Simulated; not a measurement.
## What other settings do to the phonons of Pa (I4/mmm, 1 atom in the cell)

Which inputs matter for the phonons of Pa (I4/mmm, 1 atom in the cell), and which break the run?

Method: DFT PBEsol, scalar-relativistic, plane waves, PAW.

This is a report of a sequence of runs, with most program output left out.

## (1) Starting point

Symmetry: I4/mmm, No. 139, tetragonal system. The conventional cell has a = 3.950 Å, b = 3.950 Å, c = 3.197 Å, α = 90.00°, β = 90.00°, γ = 90.00°. Nearest to Pa lie 10 Pa at 3.20 to 3.22 Å.

## (2) The dispersion

The volume is held at that of the database entry; atoms and shape were relaxed in runs that are not shown. Stability and thermal properties need the whole zone. Linear response on a 4×4×4 q mesh gives force constants as far as a supercell of that size would.

The input, input.yaml:

```yaml
crystal:
  lattice:
    - [-1.9749709367, 1.9749709367, 1.5986182315]
    - [1.9749709367, -1.9749709367, 1.5986182315]
    - [1.9749709367, 1.9749709367, -1.5986182315]
  atoms:
    - { symbol: Pa, position: [0.0, 0.0, 0.0] }
kpoints:
  mp_grid: { grid: [16, 16, 16] }
hamiltonian:
  xc: pbesol
scf:
  occupations: { method: methfessel_paxton, width: 0.2 }
output:
  eigenvalues: true
phonons:
  method: dfpt
  qmesh: [4, 4, 4]
  temperatures: { t_max: 400, t_step: 50 }
  qpath:
    path:
      - [[0.0, 0.0, 0.0], [0.0, 0.0, 0.5], [-0.5, 0.5, 0.5], [0.0, 0.0, 0.0], [0.41379782, 0.41379782, -0.41379782]]
      - [[-0.41379782, 0.58620218, 0.41379782], [-0.5, 0.5, 0.5]]
      - [[0.0, 0.0, 0.5], [0.25, 0.25, 0.25], [0.0, 0.5, 0.0], [0.0, 0.0, 0.0]]
    npoints: 10
```

Run with:

```console
> dft run input.yaml --threads 8 --pin off --max-ram 14336MiB --backend cpu --events-out ev --progress --plain --runs-dir out
```

It took 2.5 min on 8 threads of AMD EPYC 7B13 (Zen 3), shared host; peak memory 4.1 GiB; 18 min of CPU time.

Numbers from this step:

| Property | Result |
| --- | --- |
| volume per atom | 24.94 Å³ |
| gap on the k-mesh | 0 eV |
| sum-rule residual before enforcement | 5.59e-5 eV/Å² |
| lowest frequency on the path | 0 cm⁻¹ |
| highest frequency on the path or at a solved wavevector | 119.2 cm⁻¹ |
| mean frequency | 78.6 cm⁻¹ |
| Debye temperature (second moment) | 151 K |
| logarithmic mean frequency | 74.9 cm⁻¹ |
| lowest mode on the q mesh (acoustic modes at Γ apart) | 5.66 cm⁻¹ |
| zero-point energy per atom | 14.62 meV |
| heat capacity at 300 K | 24.63 J/(mol atoms K) |
| vibrational entropy at 300 K | 50.62 J/(mol atoms K) |

Frequencies (cm⁻¹) solved at each irreducible wavevector; negative means imaginary. Frequencies by wavevector, by row:

| q in reciprocal lattice units | star | mode 1 | mode 2 | mode 3 |
| --- | --- | --- | --- | --- |
| 0 0 0 | 1 | 0 | 0 | 0 |
| 0 0 0.25 | 4 | 15.9 | 51.5 | 75 |
| 0 0 -0.5 | 2 | 5.7 | 67.6 | 92.9 |
| 0 0.25 0 | 8 | 52.4 | 59 | 90.7 |
| 0 0.25 0.25 | 16 | 57.4 | 86 | 100 |
| 0 -0.5 0 | 4 | 60.1 | 66.5 | 119.2 |
| 0 -0.5 0.25 | 8 | 67.9 | 87.9 | 113.7 |
| 0.25 0.25 0.25 | 2 | 83.4 | 83.4 | 117.4 |
| 0.25 0.25 -0.25 | 2 | 87.2 | 87.2 | 109 |
| 0.25 -0.5 -0.5 | 8 | 82.8 | 88.7 | 108.2 |
| 0.25 -0.25 0.25 | 4 | 58.5 | 72.4 | 85.1 |
| 0.25 -0.25 -0.5 | 4 | 71.6 | 80 | 80.6 |
| -0.5 -0.5 -0.5 | 1 | 81.9 | 85.1 | 85.1 |

Symmetry leaves 13 wavevectors to solve. The lowest mode among them, the acoustic zeros apart, lies at q = (0, 0, -0.5) and is real, 5.7 cm⁻¹.

## (3) Test: a key typed from memory

The change under test: a key typed from memory. Against the base run the input also has no q mesh and a cap on SCF iterations.

input.yaml, the sections that differ from step 2:

```yaml
scf:
  occupations: { method: methfessel_paxton, width: 0.2 }
  max_iter: 90
phonons:
  method: dfpt
  eigenvector: [2, 2, 2]
# crystal, kpoints, hamiltonian, output: as in step 2
```

Run time: 0.03 s. Hardware: 8 threads; peak memory 0.03 GiB.

The program refused the input before any cycle.

The program's message: “Error: YAML parse error: error: line 19 column 3: unknown field `eigenvector`, expected one of method, supercell, amplitude, qpath, qmesh, interpolated_qmesh, qpoints, eigenvectors, temperatures, dr2_ …”

A key was misspelt on purpose.

## (4) Test: a typed displacement of 0.01 Å

The change under test: a typed displacement of 0.01 Å. A short step drowns in force noise and a long one picks up anharmonic terms. Against the base run the input also has finite displacements, to which this key belongs, in place of linear response, in a 2×2×2 supercell.

input.yaml, the sections that differ from step 3:

```yaml
scf:
  occupations: { method: methfessel_paxton, width: 0.2 }
phonons:
  method: fd
  supercell: [2, 2, 2]
  temperatures: { t_max: 400, t_step: 50 }
  qpath:
    path:
      - [[0.0, 0.0, 0.0], [0.0, 0.0, 0.5], [-0.5, 0.5, 0.5], [0.0, 0.0, 0.0], [0.41379782, 0.41379782, -0.41379782]]
      - [[-0.41379782, 0.58620218, 0.41379782], [-0.5, 0.5, 0.5]]
      - [[0.0, 0.0, 0.5], [0.25, 0.25, 0.25], [0.0, 0.5, 0.0], [0.0, 0.0, 0.0]]
    npoints: 10
  amplitude: 0.01
# crystal, kpoints, hamiltonian, output: as in step 3
```

Elapsed: 31 s, on 8 threads; peak memory 2.7 GiB.

This step gave:

```yaml
atoms_in_the_supercell: 8
sum_rule_residual_before_enforcement: 1.95e-4 eV/Å²
mean_frequency: 71.6 cm⁻¹
```

With no gap, or one that is small against the smearing, the frequencies hang on the k mesh and the smearing, most of all near Kohn anomalies.

## (5) Test: a typed displacement of 0.03 Å

The change under test: a typed displacement of 0.03 Å. A short step drowns in force noise and a long one picks up anharmonic terms. Against the base run the input also has finite displacements, to which this key belongs, in place of linear response, in a 2×2×2 supercell.

input.yaml: that of step 4 with these lines changed.

```diff
@@ -25,2 +25,2 @@
     npoints: 10
-  amplitude: 0.01
+  amplitude: 0.03
```

Wall time 30 s (8 threads); peak memory 2.7 GiB; 3.6 min of CPU time.

This step gave:

```yaml
sum_rule_residual_before_enforcement: 1.37e-4 eV/Å²
highest_frequency_on_the_path_or_at_a_solved_wavevector: 119.1 cm⁻¹
mean_frequency: 71.5 cm⁻¹
```

With no gap, or one that is small against the smearing, the frequencies hang on the k mesh and the smearing, most of all near Kohn anomalies.

## (6) What came out

```json
{
 "highest frequency, base (4×4×4)": "119 cm⁻¹",
 "highest frequency, a typed displacement of 0.01 Å (2×2×2)": "119 cm⁻¹",
 "highest frequency, a typed displacement of 0.03 Å (2×2×2)": "119 cm⁻¹"
}
```

With a key typed from memory the run was refused at the start: a misspelt key. The volume was held at that of the database entry and not relaxed, so the modes belong to a cell under -6.10 GPa at this level. With no gap, or one that is small against the smearing, the frequencies hang on the k mesh and the smearing, most of all near Kohn anomalies. Spin-orbit coupling is left out, which can matter for the heavy elements here. These are harmonic frequencies at zero temperature: anharmonic shifts, linewidths and thermal expansion are left out.

[Logs are printed without paths, hosts, clocks, repeated set-up lines and the standing remarks that a program may print on its own settings, such as how far it seeks lower states.]

[Hosts, paths, dates, database ids (printed as entryN), source tags and the programs' standing remarks are cut or masked in the printed files.]
